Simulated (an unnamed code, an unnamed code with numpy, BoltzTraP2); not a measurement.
# AlN: polar coupling, polarons and model mobilities

Aim: how strongly do carriers in AlN couple to the lattice, and what mobility can be expected? The cell was relaxed beforehand at this level; its volume lies 2.3 % under that of the starting entry.

Main program and level: unnamed code; DFT LDA, scalar-relativistic, plane waves, PAW.

**What experiment says.**

“Electronic structure and chemical bonding anisotropy investigation of wurtzite AlN” (2011, arxiv:1112.6088) quotes from earlier work for AlN, wurtzite (literature value): lattice constant a (a lattice parameter, reported experimental value) 3.111 Å [Literature experimental value cited in the paper's theory part].

For AlN, wurtzite (m-face PVT-grown bulk crystal, 300 K), “Structural, Surface and Optical Studies of m- and c-Face AlN Crystals Grown by Physical Vapor Transport Method” (2023, pmc:10004678) gives, by micro-Raman, 532 nm excitation: Raman mode (E2(low)) about 247.6 cm⁻¹; Raman mode (A1(TO)) about 610.4 cm⁻¹ [m-face sample; 325 nm excitation gives 609.2 cm-1]; Raman mode (E2(high)) about 656.1 cm⁻¹ [stress-sensitive mode; residual stress in the crystal is evaluated from it]; Raman mode (E1(TO)) about 669.1 cm⁻¹.

This is a report of a sequence of runs, with most program output left out.

The database entry behind the starting cell differs from later determinations by our own check (inner coordinate u about 0.002 short), so it need not match the best structure at ambient conditions.

### Step 1. The structure

It takes space group P6_3mc (No. 186, hexagonal). The conventional cell has a = 3.089 Å, b = 3.089 Å, c = 4.943 Å, α = 90.00°, β = 90.00°, γ = 120.00°. Nearest to Al lie 4 N at 1.88 to 1.89 Å. Nearest to N lie 4 Al at 1.88 to 1.89 Å. Farther neighbours and most contacts between anions are not listed.

Structure file:

```cif
data_structure
_symmetry_space_group_name_H-M 'P6_3mc'
_symmetry_Int_Tables_number 186
_cell_length_a 3.0888
_cell_length_b 3.0888
_cell_length_c 4.9433
_cell_angle_alpha 90.000
_cell_angle_beta 90.000
_cell_angle_gamma 120.000
_cell_volume 40.84
loop_
_atom_site_label
_atom_site_type_symbol
_atom_site_symmetry_multiplicity
_atom_site_Wyckoff_symbol
_atom_site_fract_x
_atom_site_fract_y
_atom_site_fract_z
_atom_site_occupancy
Al1 Al 2 b 0.33333 0.66667 0.99901 1
N1 N 2 b 0.33333 0.66667 0.38099 1
```

### Step 2. Tight relaxation

The runs that follow take small differences, which need a base closer to rest than an ordinary relaxation gives.

File input.yaml:

```yaml
crystal:
  lattice:
    - [3.08875658, 0.0, 0.0]
    - [-1.54437829, 2.6749416644, 0.0]
    - [0.0, 0.0, 4.9433142928]
  atoms:
    - { symbol: Al, position: [0.3333333333, 0.6666666667, -0.0009915985] }
    - { symbol: Al, position: [0.6666666667, 0.3333333333, 0.4990084015] }
    - { symbol: "N", position: [0.3333333333, 0.6666666667, 0.3809915985] }
    - { symbol: "N", position: [0.6666666667, 0.3333333333, 0.8809915985] }
kpoints:
  mp_grid: { grid: [9, 9, 6] }
hamiltonian:
  xc: lda
scf:
  occupations: { method: fixed }
output:
  forces: true
  stress: true
  eigenvalues: true
relax:
  adjacent_minimum: "off"
  f_tol: 0.001
  max_steps: 60
  cell: { stress_tol: 0.01 }
```

Launch:

```bash
> dft run input.yaml --threads 2 --pin off --max-ram 5120MiB --backend cpu --events-out ev --progress --plain --runs-dir out
```

The job ended after 2.6 s (2 threads of Arm Neoverse V2, shared host; peak memory 0.3 GiB; 5 s of CPU time).

Little changed from the start: no atom moved by 0.005 Å and no cell edge by 0.1 %.

This step gave:

| Property | Result |
| --- | --- |
| free energy | -1779.7142 eV |
| pressure | -0.005271 GPa |
| energy per atom | -444.9285 eV |
| volume per atom | 10.21 Å³ |
| VBM k | 0, 0, 0 |
| CBM k | 0, 0, 0 |
| gap on the ground-state mesh | 4.416 eV |
| direct gap on the ground-state mesh | 4.416 eV |

### Step 3. Curvature at the band edges

Central differences along 13 directions give the curvature at each extremum. Two step lengths are used, which the caption names.

input.yaml, the sections that differ from step 2:

```yaml
scf:
  occupations: { method: gaussian, width: 0.01 }
  n_extra_bands: 10
output:
  eigenvalues: true
  eigenstates:
    kpoints:
      - [0.0, 0.0, 0.0]
      - [0.003932727, -0.001966364, 0.0]
      - [0.0, 0.003405842, 0.0]
      - [0.0, 0.0, 0.006294023]
      - [0.002780858, 0.001017865, 0.0]
      - [0.002780858, -0.003798723, 0.0]
      - [0.002780858, -0.001390429, 0.004450547]
      - [0.002780858, -0.001390429, -0.004450547]
      [... 204 more points cut here ...]
checkpoint:
  read: start.run
  write: ck
  compress: false
  write_wavefunctions: false
  write_every: 100000
# crystal, kpoints, hamiltonian: as in step 2
# relax: removed
```

Elapsed: 6.2 s, on 2 threads; peak memory 0.3 GiB; 12 s of CPU time.

Numbers from this step:

- gap: 4.417 eV
- least direct gap at the extrema: 4.417 eV

Principal masses from central differences at 0.008 and 0.03 1/Å; none where several bands meet, where no mass tensor could be fitted or where the gap at the point is too small for a parabola. Band extrema:

| band | point | k1 | k2 | k3 | valleys in the zone | degeneracy | E - E_VBM (eV) | direct gap there (eV) | m1 (m_e) | m2 (m_e) | m3 (m_e) | DOS mass of one valley (m_e) | conductivity mass (m_e) | non-parabolicity (1/eV) |
| --- | --- | --- | --- | --- | --- | --- | --- | --- | --- | --- | --- | --- | --- | --- |
| conduction | Γ | 0 | 0 | 0 | 1 | 1 | 4.417 | 4.417 | 0.309 | 0.32 | 0.32 | 0.316 | 0.316 | - |
| conduction | (0,-0.5,0.33) | 0 | -0.5 | 0.3336 | 6 | 1 | 4.916 | 6.021 | 0.405 | 0.451 | 0.816 | 0.53 | 0.507 | - |
| conduction | K | 0.3333 | 0.3333 | 0 | 2 | 1 | 4.924 | 7.366 | 0.388 | 0.63 | 0.63 | 0.536 | 0.522 | - |
| valence | Γ | 0 | 0 | 0 | 1 | 1 | 0 | 4.417 | 0.255 | 4.59 | 4.59 | 1.75 | 0.687 | - |

The refined gap is 4.417 eV, within a few meV of the value on the ground-state mesh.

### Step 4. Deformation potentials

Levels of different cells share no zero. Differences between bands need none; single edges are taken against the potential at the nuclei.

This step: DFT LDA, scalar-relativistic, plane waves, PAW (unnamed code with numpy post-processing).

Numbers from this step:

```
modulus for uniform scaling (Voigt)     : 210.8 GPa
conduction volume potential             : -6.013 eV, from the electrostatic potential at the nuclei
valence volume potential                : 2.854 eV, from the electrostatic potential at the nuclei
longitudinal constants                  : 395.7, 395.7, 369.3 GPa, along x, y and z of the run's Cartesian frame, ions relaxed
effective acoustic potentials           : 6.35, 5.07 eV, electrons and holes, as the scattering model takes them: the volume part, with a shear part where a uniaxial potential or b and d were obtained; below cubic symmetry the r.m.s. over the strain directions that were run, each counted once
bulk modulus                            : 209.9 GPa
volume deformation potential of the gap : -8.868 eV, dE_gap/dlnV
pressure coefficient of the gap         : 40.4 meV/GPa
```

Central differences at +-0.005; hydro per unit volume strain; mean over a degenerate set; potential at the nuclei: smooth potential under a Gaussian of 0.2 Å, mean over atoms; neither reference gives absolute potentials. Deformation, by row:

| strain | band | point | kx (Å⁻¹) | ky (Å⁻¹) | kz (Å⁻¹) | dE/d(strain), from the electrostatic potential at the nuclei (eV) | the same from the deepest semicore band (eV) | lowest branch less the mean (eV) | highest branch less the mean (eV) |
| --- | --- | --- | --- | --- | --- | --- | --- | --- | --- |
| hydro | conduction | Γ | 0 | 0 | 0 | -6.013 | - | - | - |
| hydro | conduction | (0,-0.5,0.33) | -1.017 | 0.587 | -0.424 | 0 | - | - | - |
| hydro | conduction | K | -1.356 | 0 | 0 | 2.533 | - | - | - |
| hydro | valence | Γ | 0 | 0 | 0 | 2.854 | - | - | - |
| xx | conduction | Γ | 0 | 0 | 0 | -5.459 | - | - | - |
| xx | conduction | (0,-0.5,0.33) | -1.017 | 0.587 | -0.424 | 3.322 | - | - | - |
| xx | conduction | (0,-0.5,0.33) | 0 | -1.174 | -0.424 | 0.522 | - | - | - |
| xx | conduction | K | -1.356 | 0 | 0 | 5.647 | - | - | - |
| xx | valence | Γ | 0 | 0 | 0 | 6.128 | - | - | - |
| zz | conduction | Γ | 0 | 0 | 0 | -7.122 | - | - | - |
| zz | conduction | (0,-0.5,0.33) | -1.017 | 0.587 | -0.424 | -4.778 | - | - | - |
| zz | conduction | K | -1.356 | 0 | 0 | -3.71 | - | - | - |
| zz | valence | Γ | 0 | 0 | 0 | -3.714 | - | - | - |

One per cent more volume, by uniform scaling, moves the gap of 4.42 eV by -89 meV.

### Step 5. Zone-centre phonons and dielectric response

Polar scattering is set by the two dielectric constants and the longitudinal optical modes, which linear response at the zone centre gives.

This step: DFT LDA, scalar-relativistic, plane waves, PAW (unnamed code).

input.yaml, the sections that differ from step 3:

```yaml
scf:
  occupations: { method: fixed }
output:
  eigenvalues: true
phonons:
  method: dfpt
  dielectric: true
  rigid_motions: translations
# crystal, kpoints, hamiltonian: as in step 3
# checkpoint: removed
```

Run time: 45 s. Hardware: 2 threads; peak memory 0.54 GiB.

This step gave:

* point group: 6mm

ε∞:

```
4.40 0.00 0.00
0.00 4.40 0.00
0.00 0.00 4.62
```

ε₀ (ions relaxed, fixed cell):

```
8.03 0.00 0.00
0.00 8.03 0.00
0.00 0.00 9.53
```

Born charge (rows field, columns displacement) (e), principal values of the symmetric part by kind of site:

| atom | atoms with these values | low | middle | high | mean |
| --- | --- | --- | --- | --- | --- |
| Al1 | 2 | 2.53 | 2.53 | 2.69 | 2.58 |
| N3 | 2 | -2.69 | -2.53 | -2.53 | -2.58 |

In full for Al1:

```
2.53 0.00 0.00
0.00 2.53 0.00
0.00 0.00 2.69
```

Transverse modes. Lines of the infrared spectrum (strongest = 100):

| position (cm⁻¹) | label | IR intensity ((D/A)^2/amu), degenerate modes summed, relative |
| --- | --- | --- |
| 240 | E2 | 0.0 |
| 553 | B1 | 0.0 |
| 620 | A1 | 57 |
| 666 | E2 | 0.0 |
| 678 | E1 | 100 |
| 729 | B1 | 0.0 |

No LO-TO term; unit eigenvectors of the mass-weighted matrix. The modes at Γ (shares of kinetic energy by element, %):

| mode | frequency (cm⁻¹) | symmetry | Al % | N % |
| --- | --- | --- | --- | --- |
| 1 | 0.0 | - | 66 | 34 |
| 2 | 0.0 | - | 66 | 34 |
| 3 | 0.0 | - | 66 | 34 |
| 4 | 239.5 | E2 | 71 | 29 |
| 5 | 239.5 | E2 | 71 | 29 |
| 6 | 553.3 | B1 | 100 | 0 |
| 7 | 620.1 | A1 | 34 | 66 |
| 8 | 666.4 | E2 | 29 | 71 |
| 9 | 666.4 | E2 | 29 | 71 |
| 10 | 678.0 | E1 | 34 | 66 |
| 11 | 678.0 | E1 | 34 | 66 |
| 12 | 729.2 | B1 | 0 | 100 |

Displacements in mode 4 (239.5 cm⁻¹), the largest set to 1:
```
Al1 -1.00  0.00  0.00
Al2  1.00  0.00  0.00
N3   0.89  0.00  0.00
N4  -0.89  0.00  0.00
```

Displacements in mode 6 (553.3 cm⁻¹), the largest set to 1:
```
Al1  0.00  0.00  1.00
Al2  0.00  0.00 -1.00
N3   0.00  0.00  0.01
N4   0.00  0.00 -0.01
```

The ions raise the dielectric constant from 4.47 to 8.53, as means over the axes. At Γ itself the modes leave out the LO-TO term; with it the longitudinal polar modes lie above their transverse partners.

### Step 6. Polaron and mobility models

The masses and dielectric data now enter closed formulas: Feynman's polaron for polar coupling, and, with the potentials and the stiffness, relaxation times for acoustic, polar and impurity scattering.

This step: DFT LDA, scalar-relativistic, plane waves, PAW (unnamed code with numpy post-processing).

This step gave:

| Item | Value |
| --- | --- |
| electron hydrogenic level | 59.2 meV, effective-mass donor or acceptor, conductivity mass and static constant |
| electron bohr radius | 14.3 Å |
| Fröhlich estimate of the gap shift | -248 meV, zero-point, weak-coupling estimate |

Parabolic valleys; elastic rates added, polar scattering with in-scattering (Rode's ladder). Electrons at 300 K, model:

| n = N_ionised (cm^-3) | mobility (cm²/Vs) | \|S\| (uV/K) | conductivity (S/cm) | power factor (uW/cm K²) |
| --- | --- | --- | --- | --- |
| 1.00e15 | 1700 | 913 | 0.273 | 0.227 |
| 1.00e16 | 1530 | 721 | 2.45 | 1.27 |
| 1.00e17 | 1020 | 538 | 16.4 | 4.76 |
| 1.00e18 | 444 | 352 | 71.1 | 8.82 |
| 1.00e19 | 188 | 156 | 302 | 7.31 |
| 1.00e20 | 107 | 46 | 1710 | 3.68 |

Parabolic valleys; elastic rates added, polar scattering with in-scattering (Rode's ladder). Holes at 300 K, model:

| n = N_ionised (cm^-3) | mobility (cm²/Vs) | \|S\| (uV/K) | conductivity (S/cm) | power factor (uW/cm K²) |
| --- | --- | --- | --- | --- |
| 1.00e15 | 230 | 1125 | 0.0368 | 0.0466 |
| 1.00e16 | 224 | 928 | 0.359 | 0.309 |
| 1.00e17 | 197 | 738 | 3.16 | 1.72 |
| 1.00e18 | 130 | 558 | 20.8 | 6.46 |
| 1.00e19 | 61.1 | 371 | 98 | 13.5 |
| 1.00e20 | 33.5 | 170 | 537 | 15.5 |

Isotropic Froehlich model, one effective LO mode; binding, v, w, mass and radius near 0 K, while the mobility takes v and w at 300 K. Polarons, by row:

| carrier | Froehlich alpha | alpha hw (meV) | Feynman binding energy (meV) | v | w | model mass v²/w² (band masses) | radius (Å) | Hellwarth mobility at 300 K (cm²/Vs) |
| --- | --- | --- | --- | --- | --- | --- | --- | --- |
| electron | 0.658 | 74 | 75 | 3.02 | 2.86 | 1.11 | 32.6 | 495 |
| hole | 1.55 | 174 | 179 | 3.13 | 2.74 | 1.31 | 8.87 | 79.4 |

300 K, model. The mobility by carriers; values in cm²/Vs:

| carriers (cm^-3) | electron, mobility | hole, mobility |
| --- | --- | --- |
| 1.0e15 | 1700 | 230 |
| 1.0e16 | 1530 | 224 |
| 1.0e17 | 1020 | 197 |
| 1.0e18 | 444 | 130 |
| 1.0e19 | 188 | 61.1 |
| 1.0e20 | 107 | 33.5 |

Models at n = N_ionised = 1e16 cm^-3; no intervalley or optical deformation scattering. Electron mobility against temperature; values in cm²/Vs:

| temperature (K) | Hellwarth polaron | acoustic | polar optical | impurity | total |
| --- | --- | --- | --- | --- | --- |
| 100 | 1.1e6 | 54200 | 1.3e7 | 8600 | 6330 |
| 150 | 20900 | 29500 | 1.7e5 | 13500 | 6800 |
| 200 | 3080 | 19200 | 19900 | 18900 | 5020 |
| 300 | 495 | 10400 | 2160 | 30800 | 1530 |
| 400 | 208 | 6780 | 663 | 43900 | 568 |
| 500 | 126 | 4850 | 312 | 58000 | 284 |
| 700 | 72 | 2930 | 127 | 88800 | 120 |

Models at n = N_ionised = 1e16 cm^-3; no intervalley or optical deformation scattering. Table of hole mobility by temperature; values in cm²/Vs:

| temperature (K) | Hellwarth polaron | acoustic | polar optical | impurity | total |
| --- | --- | --- | --- | --- | --- |
| 100 | 1.8e5 | 3000 | 2.5e6 | 6890 | 1550 |
| 150 | 3380 | 1640 | 33600 | 11300 | 1100 |
| 200 | 496 | 1060 | 3880 | 16100 | 687 |
| 300 | 79.4 | 578 | 423 | 26900 | 224 |
| 400 | 33.3 | 376 | 129 | 38900 | 91.3 |
| 500 | 20.2 | 269 | 60.9 | 51900 | 47.9 |
| 700 | 11.6 | 162 | 24.8 | 80500 | 21.1 |

Formulas: α = (e²/4πε₀ħ)(1/ε∞ − 1/ε₀)√(m/2ħω) with the density-of-states mass of one valley; Feynman's variational v and w at temperature (Ōsaka), with Hellwarth's mobility on the conductivity mass; acoustic rate ∝ D² kT g(E)/C; Brooks–Herring impurities; elastic rates added at each energy, and the polar term solved with its in-scattering on Rode's ladder of energies E ± ħω; hydrogenic level 13.6 eV · m/ε₀² on the conductivity mass. The relaxation-time rows were computed again from the same inputs, since a first pass had left out the in-scattering and read low.

The models took:

| Property | Result |
| --- | --- |
| masses from | DFT LDA, scalar-relativistic, plane waves, PAW  |
| coupling from | DFT LDA, scalar-relativistic, plane waves, PAW  |
| ε∞ | 4.471  |
| ε static | 8.526  |
| LO energy | 112.5 meV, effective (Hellwarth-Biaggio B) |
| longitudinal modulus | 386.9 GPa |
| potential reference | electrostatic potential at the nuclei  |
| electron DOS mass | 0.316 m_e, one valley and band |
| electron conductivity mass | 0.316 m_e |
| electron valleys or bands | 1  |
| electron deformation potential | 6.35 eV (0.5 at least) |
| hole DOS mass | 1.75 m_e, one valley and band |
| hole conductivity mass | 0.687 m_e |
| hole valleys or bands | 1  |
| hole deformation potential | 5.07 eV (0.5 at least) |

### Step 7. Outcome

- electron polaron: α = 0.658, binding 75 meV, Hellwarth mobility (polar modes) 495 cm²/Vs at 300 K
- hole polaron: α = 1.55, binding 179 meV, Hellwarth mobility (polar modes) 79.4 cm²/Vs at 300 K
- electron mobility, model, 300 K, 1e17 cm⁻³: 1020 cm²/Vs
- hole mobility, model, 300 K, 1e17 cm⁻³: 197 cm²/Vs
- electron hydrogenic level: 59.2 meV, effective-mass donor or acceptor, conductivity mass and static constant
- electron bohr radius: 14.3 Å
- Fröhlich estimate of the gap shift: -248 meV, zero-point, weak-coupling estimate

What this shows: The relaxation-time mobilities include in-scattering, computed again from the inputs after a first pass without it. The electron couples weakly to the polar modes (α under 1), and a band picture holds. The hole couples with intermediate strength, and forms a large polaron of raised mass. The continuum model cannot tell whether a carrier traps itself on a few atoms, as holes do in many halides and oxides. Two models stand side by side: the polaron model dresses the carrier and counts polar modes alone, while the relaxation-time model keeps the bare mass and adds acoustic and impurity scattering, so their mobilities need not agree. Hellwarth's formula also reads low where kT is well under the phonon energy, by about 3kT/2ħω. For electrons at 300 K and 1e16 cm⁻³ the polar optical scattering limits the model's mobility. For holes at 300 K and 1e16 cm⁻³ the polar optical scattering limits the model's mobility. The masses differ strongly by direction, which one averaged mobility hides. These are closed-form models on parabolic, isotropic bands, good for trends. They leave out intervalley, optical deformation and piezoelectric scattering, so where polar coupling is weak the mobilities can be several times too high, for holes up to ten times. Semilocal functionals usually give gaps that are too small, and light masses that are too light along with them. Heavy hole masses rest on level differences of a few meV, which the changing plane-wave count disturbs at this cutoff; they can be off by a quarter. Below cubic symmetry pressure strains the axes unequally, so the pressure coefficient is built from the potentials along the axes and differs from −a/B.

Comparison with the measured values:

```
                   quantity  measured             LDA
     lattice constant a (Å)     3.111  3.089 (-0.7 %)
 Raman mode, E2(low) (cm⁻¹)     247.6    240 (-3.3 %)
  Raman mode, A1(TO) (cm⁻¹)     610.4    620 (+1.6 %)
Raman mode, E2(high) (cm⁻¹)     656.1    666 (+1.6 %)
  Raman mode, E1(TO) (cm⁻¹)     669.1    678 (+1.3 %)
```

Measured values from arxiv:1112.6088 (2011) and pmc:10004678 (2023).

How well it matches: Measured modes were matched to the nearest mode of that symmetry; at LDA, 4 of them have a partner, and the computed frequencies miss them by 1.9 % on average (mean signed +0.3 %), which is good agreement. The lattice constant a is off by -0.7 %: fair agreement. The grades are ours: good and fair within 0.7 and 1.5 % for the lattice constant a and 3 and 7 % for the Raman mode. Zero-point motion and thermal expansion (measured at up to 300 K) are not in the computed lattice constants and Raman mode.

[Launcher and loader lines and one remark on files are left out of these logs.]

[Logs are printed without paths, hosts, clocks, repeated set-up lines and the standing remarks that a program may print on its own settings, such as how far it seeks lower states.]

[Hosts, paths, dates, database ids (printed as entryN), source tags and the programs' standing remarks are cut or masked in the printed files.]
